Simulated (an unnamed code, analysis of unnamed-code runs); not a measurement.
**V_Cl in SrClF (P4/nmm), charge 0**

How does the lattice of SrClF (P4/nmm) respond to V_Cl at charge 0, and which states lie at the filling edge? The model is a cell of 192 host atoms with 1 Cl taken out.

Main program and level: unnamed code; plane-wave PAW DFT, LDA; relaxation and single points of a defect supercell.

## (1) The starting structure

The cell holds 191 atoms: 64 Sr, 63 Cl and 64 F. Its edges and angles: a = 17.721 Å, b = 17.721 Å, c = 17.721 Å, α = 126.1°, β = 126.1°, γ = 79.8°. It derives from SrClF (space group P4/nmm). Nearest the centre at fractional (0.411, 0.286, 0.375): Sr7 at 3.00 Å, Sr121 at 3.03 Å, Sr96 at 3.03 Å, Sr3 at 3.03 Å, Sr4 at 3.03 Å, F117 at 3.15 Å, F19 at 3.15 Å, F137 at 3.15 Å.

Known beforehand: the electronic dielectric constant, (3.08, 3.08, 3.02), and the static one, (7.75, 7.75, 7.61), computed on the host (DFPT, PBEsol, on the LDA cell), and a cell off the functional's own equilibrium shifts the ionic part.

The cell's shortest repeat is 16.1 Å.

The total moment is held at 1 μB.

## (2) Relaxing the atoms, LDA

Random displacements of about 0.08 Å break the site symmetry at the start, so that the relaxation can reach a distorted minimum if there is one. Forces are taken at the zone centre alone. The electron count is odd, so at least one spin is unpaired; this run locks the moment at 1 μB.

Input file q0_M1.relax_smeared/input.yaml:

```yaml
crystal:
  lattice:
    - [-4.01812319, 4.01812319, 6.79819513]
    - [4.01812319, -4.01812319, 6.79819513]
    - [4.01812319, 4.01812319, -6.79819513]
  atoms:
    - { symbol: Sr, position: [0.14903025, 0.39903025, 0.75] }
    - { symbol: Sr, position: [0.14903025, 0.89903025, 0.25] }
    - { symbol: Sr, position: [0.64903025, 0.39903025, 0.25] }
    - { symbol: Sr, position: [0.64903025, 0.89903025, 0.75] }
    - { symbol: Sr, position: [0.10096975, 0.35096975, 0.25] }
    - { symbol: Sr, position: [0.10096975, 0.85096975, 0.75] }
    - { symbol: Sr, position: [0.60096975, 0.35096975, 0.75] }
    - { symbol: Sr, position: [0.60096975, 0.85096975, 0.25] }
    - { symbol: Cl, position: [0.32194742, 0.07194742, 0.75] }
    - { symbol: Cl, position: [0.32194742, 0.57194742, 0.25] }
    - { symbol: Cl, position: [0.82194742, 0.07194742, 0.25] }
    - { symbol: Cl, position: [0.82194742, 0.57194742, 0.75] }
    - { symbol: Cl, position: [0.42805258, 0.17805258, 0.25] }
    - { symbol: Cl, position: [0.42805258, 0.67805258, 0.75] }
    - { symbol: Cl, position: [0.92805258, 0.17805258, 0.75] }
    - { symbol: Cl, position: [0.92805258, 0.67805258, 0.25] }
    - { symbol: F, position: [0.25, 0.25, 0.5] }
    - { symbol: F, position: [0.25, 0.75, 0.0] }
    - { symbol: F, position: [0.75, 0.25, 0.0] }
    - { symbol: F, position: [0.75, 0.75, 0.5] }
    - { symbol: F, position: [0.0, 0.0, 0.0] }
    - { symbol: F, position: [0.0, 0.5, 0.5] }
    - { symbol: F, position: [0.5, 0.0, 0.5] }
    - { symbol: F, position: [0.5, 0.5, 0.0] }
  supercell: [2, 2, 2]
  defects: [{ vacancy: 11 }]
basis:
  ecutwfc: 420
  xc_grid: 2
hamiltonian:
  xc: lda
kpoints:
  mp_grid: { grid: [1, 1, 1] }
magnetization:
  spin_polarized: true
  initial_magnetization: 1
  spin_locking: { lock_magnetization: hard }
scf:
  occupations: { method: fermi_dirac, width: 0.01 }
  max_iter: 80
output:
  forces: true
  charged_corrections: { epsilon: [3.08, 3.08, 3.02], static_epsilon: [7.75, 7.75, 7.61] }
relax:
  f_tol: 0.01
  max_steps: 80
  random_displacement: { amplitude: 0.08, seed: 8 }
checkpoint:
  write: "../q0_M1.relax_smeared.run"
  compress: false
  write_wavefunctions: true
  write_every: 100000
```

Run with:

```sh
$ dft run input.yaml --threads 12 --pin off --max-ram 56524MiB --backend cuda --events-out ev --progress --plain --runs-dir out
```

Output:

```text
Engine: dft, aarch64-unknown-linux-gnu
[...]
Pseudopotential: Sr, paw, valence charge 10, recommended cutoff 420 eV (normal), Sr.paw
Pseudopotential: Cl, paw, valence charge 7, recommended cutoff 420 eV (normal), Cl.paw
Pseudopotential: F, paw, valence charge 7, recommended cutoff 420 eV (normal), F.paw
Functional definition: SPW92
[...]
Crystal: 191 atoms, lattice volume = 3512.288 Å³
Basis set: ecut = 420 eV, 68681 PW (Γ), exchange–correlation on 240×240×240 points (8 copies of the dense FFT grid, shifted against one another)
Bands: 956, of which v1, the nominal top of the filled ones, is band 765 counted from 1 (764 counted from 0)
[...]
k-points: 1
[...]
SCF iter  10: F=-337470.195800 eV  HF=-337470.195800 eV  |F-HF|=1.24e-7  |Δ(HF+E_count)|=   8.39e-6  Δρ=3.04e-6 (↑2.95e-6 ↓3.04e-6)  dr2=1.75e-6  dr2_m=1.18e-8  M=1.000 μB ∫|m|=1.013 μB  ethr=1.64e-10 [...]
SCF 1 converged in 10 iterations: F = -337470.195800 eV  dr2 = 1.75e-6
[...]
relax step   1: F+E_penalty+E_count = -337470.19580021 eV  Δ(F+E_penalty+E_count) = +0.000e0 eV  max|allowed force component| = 9.365e-1 eV/Å  Δτ_max = 0.0000 Å  (10 SCF iters, dr2 threshold 2.50e-6 e [...]
[...]
SCF iter   1: F=—  HF=-337475.819848 eV  |F-HF|=—  |Δ(HF+E_count)|=         —  Δρ=7.88e-3 (↑7.88e-3 ↓7.83e-3)  dr2=9.30e0  dr2_m=9.59e-4  M=1.000 μB ∫|m|=1.022 μB  β_m=0.30  ethr=6.03e-4  ⟨swp⟩=1.5  H [...]
[...]
SCF 2 converged in 7 iterations: F = -337472.204748 eV  dr2 = 4.92e-5
[...]
SCF 5 converged in 7 iterations: F = -337473.485775 eV  dr2 = 6.57e-9
[...]
relax step   5: F+E_penalty+E_count = -337473.48577536 eV  Δ(F+E_penalty+E_count) = -3.256e-3 eV  max|allowed force component| = 3.155e-3 eV/Å  Δτ_max = 0.0076 Å  (7 SCF iters, accepted)
[...]
SCF converged after 7 iterations
[...]
```

It took 16 s on 1 × NVIDIA GB200 with 12 threads of Arm Neoverse V2, shared host; peak memory 5 GiB; 41 s of CPU time.

Relaxation path:

| step | energy less that of the first step (eV) | largest force component (eV/Å) |
| --- | --- | --- |
| 1 | 0.0000 | 0.9365 |
| 2 | -2.0089 | 1.2004 |
| 3 | -3.2867 | 0.0287 |
| 4 | -3.2867 | 0.0274 |
| 5 | -3.2900 | 0.0032 |

The atoms that moved most (Å, from the sites as typed, ahead of the random displacement, the mean shift of all atoms taken out):

| atom | dx | dy | dz | length |
| --- | --- | --- | --- | --- |
| Cl14 | 0.015 | -0.015 | 0.015 | 0.026 |
| Cl12 | 0.015 | 0.014 | 0.015 | 0.026 |
| Cl39 | -0.014 | -0.015 | 0.015 | 0.025 |
| Cl13 | -0.014 | 0.014 | 0.015 | 0.025 |
| F117 | 0.008 | 0.000 | -0.022 | 0.023 |
| Sr7 | 0.000 | 0.000 | 0.023 | 0.023 |
| F137 | 0.000 | -0.007 | -0.021 | 0.023 |
| F188 | -0.007 | 0.000 | -0.021 | 0.022 |

The largest force component ends at 0.0032 eV/Å, within the tolerance of 0.01 eV/Å. The energy fell by 3.29 eV, counted from the randomly displaced start.

The atoms nearest to the centre after the run:

| atom | distance (Å) |
| --- | --- |
| Sr7 | 2.975 |
| Sr121 | 3.025 |
| Sr4 | 3.027 |
| Sr96 | 3.035 |
| Sr3 | 3.036 |
| F188 | 3.125 |
| F137 | 3.129 |
| F19 | 3.131 |
| F117 | 3.134 |

## (3) Levels and charges at this geometry

This run also reports how far each state near the gap is spread, and the spin density at the nuclei.

Input file q0_M1.point/input.yaml:

```yaml
crystal:
  checkpoint: "../q0_M1.relax_smeared.run"
  host: checkpoint
basis:
  ecutwfc: 420
  xc_grid: 2
hamiltonian:
  xc: lda
kpoints:
  mp_grid: { grid: [1, 1, 1] }
magnetization:
  spin_polarized: true
  initial_magnetization: 1
  spin_locking: { lock_magnetization: hard }
scf:
  occupations: { method: fermi_dirac, width: 0.01 }
  max_iter: 80
output:
  forces: true
  eigenvalues: true
  charged_corrections:
    epsilon: [3.08, 3.08, 3.02]
    static_epsilon: [7.75, 7.75, 7.61]
    defect_position: [0.410974, 0.285974, 0.375]
  eigenstates: { localisation: true }
  populations: true
  efg: {}
  band_densities: [{ bands: [v1, v1] }, { bands: [c1, c1] }]
  write_density: true
  write_potential: true
  volumetric_format: npy
checkpoint:
  write: "../q0_M1.point.run"
  compress: false
  write_wavefunctions: false
  write_every: 100000
```

Output:

```text
crystal.checkpoint: the structure is that of <dir>, a `relax` run, at its step 5: its result, under lda at a charge of 0 e; 191 atoms read, 0 with a starting moment; no density is read with it (checkp [...]
Sr: output.efg is read without spin–orbit coupling, which moves field gradients at and beside such atoms by some per cent and up to a factor of two; PAW files take it under magnetization.noncollinear  [...]
[...]
Crystal: 191 atoms, lattice volume = 3512.288 Å³
[...]
spin=Collinear: Resta preconditioning applied to the charge; magnetization (m = ρ↑ − ρ↓) channel mixes plain (no charge-response kernel on spin).
SCF iter   2: F=—  HF=-337510.264209 eV  |F-HF|=—  |Δ(HF+E_count)|=    2.00e2  Δρ=1.82e-2 (↑1.82e-2 ↓1.82e-2)  dr2=9.36e1  dr2_m=1.91e-2  M=1.000 μB ∫|m|=1.047 μB  β_m=0.34  ethr=3.10e-3  ⟨swp⟩=4.0  H [...]
[...]
SCF iter   4: F=—  HF=-337473.605099 eV  |F-HF|=—  |Δ(HF+E_count)|=    1.27e1  Δρ=3.47e-3 (↑3.47e-3 ↓3.33e-3)  dr2=1.01e0  dr2_m=5.27e-4  M=1.000 μB ∫|m|=1.283 μB  β_m=0.80  ethr=2.05e-3  ⟨swp⟩=4.5  H [...]
[...]
SCF 1 converged in 12 iterations: F = -337473.485775 eV  dr2 = 1.79e-8
[...]
SCF converged after 12 iterations
[...]
spilling = 0.009606 (of n_electrons = 1529.000000)
--- Band densities, each state counted as filled ---
[...]
```

The job ended after 19 s (1 × NVIDIA GB200 with 12 threads; peak memory 3.2 GiB; 2.2 min of CPU time).

States next to the filling edge at the first k-point, on the run's own zero (eigenstates.tsv). The participation number counts the atoms that a state is spread over, of 191; bands count from 0.

| spin | band | energy (eV) | occupation | participation | largest share on | share |
| --- | --- | --- | --- | --- | --- | --- |
| down | 758 | 4.982 | 1.00 | 36.1 | Cl83 | 0.07 |
| down | 759 | 4.993 | 1.00 | 65.9 | Cl83 | 0.03 |
| down | 760 | 4.993 | 1.00 | 65.9 | Cl131 | 0.03 |
| down | 761 | 5.059 | 1.00 | 88.7 | Cl155 | 0.02 |
| down | 762 | 5.069 | 1.00 | 71.3 | Cl87 | 0.02 |
| down | 763 | 5.069 | 1.00 | 71.3 | Cl182 | 0.02 |
| down | 764 | 10.469 | 0.00 | 14.8 | Sr7 | 0.12 |
| down | 765 | 10.632 | 0.00 | 166.0 | Cl9 | 0.01 |
| down | 766 | 11.447 | 0.00 | 172.0 | Sr7 | 0.01 |
| down | 767 | 11.475 | 0.00 | 146.5 | Cl156 | 0.01 |
| down | 768 | 11.536 | 0.00 | 146.3 | Sr48 | 0.01 |
| up | 759 | 4.992 | 1.00 | 65.5 | Cl83 | 0.03 |
| up | 760 | 4.992 | 1.00 | 65.5 | Cl131 | 0.03 |
| up | 761 | 5.059 | 1.00 | 88.3 | Cl155 | 0.02 |
| up | 762 | 5.069 | 1.00 | 70.7 | Cl87 | 0.02 |
| up | 763 | 5.069 | 1.00 | 70.7 | Cl182 | 0.02 |
| up | 764 | 9.687 | 1.00 | 13.1 | Sr7 | 0.12 |
| up | 765 | 10.627 | 0.00 | 166.4 | Cl9 | 0.01 |
| up | 766 | 11.424 | 0.00 | 176.6 | Cl32 | 0.01 |
| up | 767 | 11.472 | 0.00 | 149.8 | Cl158 | 0.01 |
| up | 768 | 11.532 | 0.00 | 150.1 | Sr48 | 0.01 |
| up | 769 | 11.679 | 0.00 | 41.5 | Sr3 | 0.06 |

Under LDA at the zone centre alone, the highest filled state is spin up, spread over 13 of 191 atoms, and the lowest empty one, 0.78 eV above it, is spin down, spread over 15 of 191 atoms.

The atoms' spheres hold 0.15 of the 1 μB, none over 0.02 μB.

Contact couplings A = (2/3) μ0 ge μB gN μN ρs / (2S h), for each element's most abundant magnetic isotope:

| atom | isotope | distance from the centre (Å) | contact spin density (e/Å³) | A (MHz) |
| --- | --- | --- | --- | --- |
| F117 | 19F | 3.13 | 0.0889 | 55.4 |
| F188 | 19F | 3.13 | 0.0889 | 55.4 |
| F19 | 19F | 3.13 | 0.0889 | 55.4 |
| F137 | 19F | 3.13 | 0.0889 | 55.4 |
| Sr4 | 87Sr | 3.03 | 0.986 | -28.4 |
| Sr3 | 87Sr | 3.04 | 0.984 | -28.3 |
| Sr121 | 87Sr | 3.03 | 0.983 | -28.3 |
| Sr96 | 87Sr | 3.03 | 0.982 | -28.3 |
| Sr7 | 87Sr | 2.98 | 0.734 | -21.1 |
| Cl12 | 35Cl | 3.43 | 0.238 | 15.4 |

From the caveats of place-levels on the LDA run of this state at the zone centre alone, each cut to its opening words:

- charge 0 (1 μB): its only k-point is the zone centre, where a defect's energies can be off by tenths of an eV or more

## (4) What came out

* charge: 0
* total moment: 1.00 μB, locked in the input
* energy gained in the first finished relaxation of this state as set up: 3.29 eV, from the randomly displaced start
* largest displacement from the ideal sites: 0.03 Å
* atoms nearest to the centre: Sr 2.98, Sr 3.03, Sr 3.03, Sr 3.03, Sr 3.04, F 3.13, F 3.13, F 3.13, F 3.13 Å
* highest filled state at the first k-point: spin up, spread over 13 of 191 atoms
* lowest empty state at the first k-point: 0.78 eV above it, spin down, spread over 15 of 191 atoms
* largest contact hyperfine coupling: 55 MHz (19F, F117)

**Reading.** At charge 0 the cell relaxes by 3.29 eV from its start (a figure that depends in part on that start) in its first finished relaxation; after the last one (LDA) atoms stand up to 0.03 Å from the ideal sites; at the first k-point the highest filled state is spread over 13 of 191 atoms and the lowest empty one lies 0.78 eV above it. place-levels (LDA) holds charge 0 at 1 μB, and puts (+1/0) at 4.54 eV above the valence top, with a gap of 5.54 eV. The energy fell by 3.290 eV from the randomly displaced start; against the sites as typed, Cl14 ends farthest off, by 0.03 Å, once the mean shift is taken out. Limits: LDA makes the gap too small and tends to spread out bound carriers.

[Logs are printed without paths, hosts, clocks, repeated set-up lines and the standing remarks that a program may print on its own settings, such as how far it seeks lower states.]

[Hosts, paths, dates, database ids (printed as entryN), source tags and the programs' standing remarks are cut or masked in the printed files.]

[A defect's name tells the site on which it was built; relaxed atoms can leave that site.]

[For some hosts the program warned that the k-mesh of the response run may be too coarse for force constants and the static dielectric constant; such warnings are not shown here.]
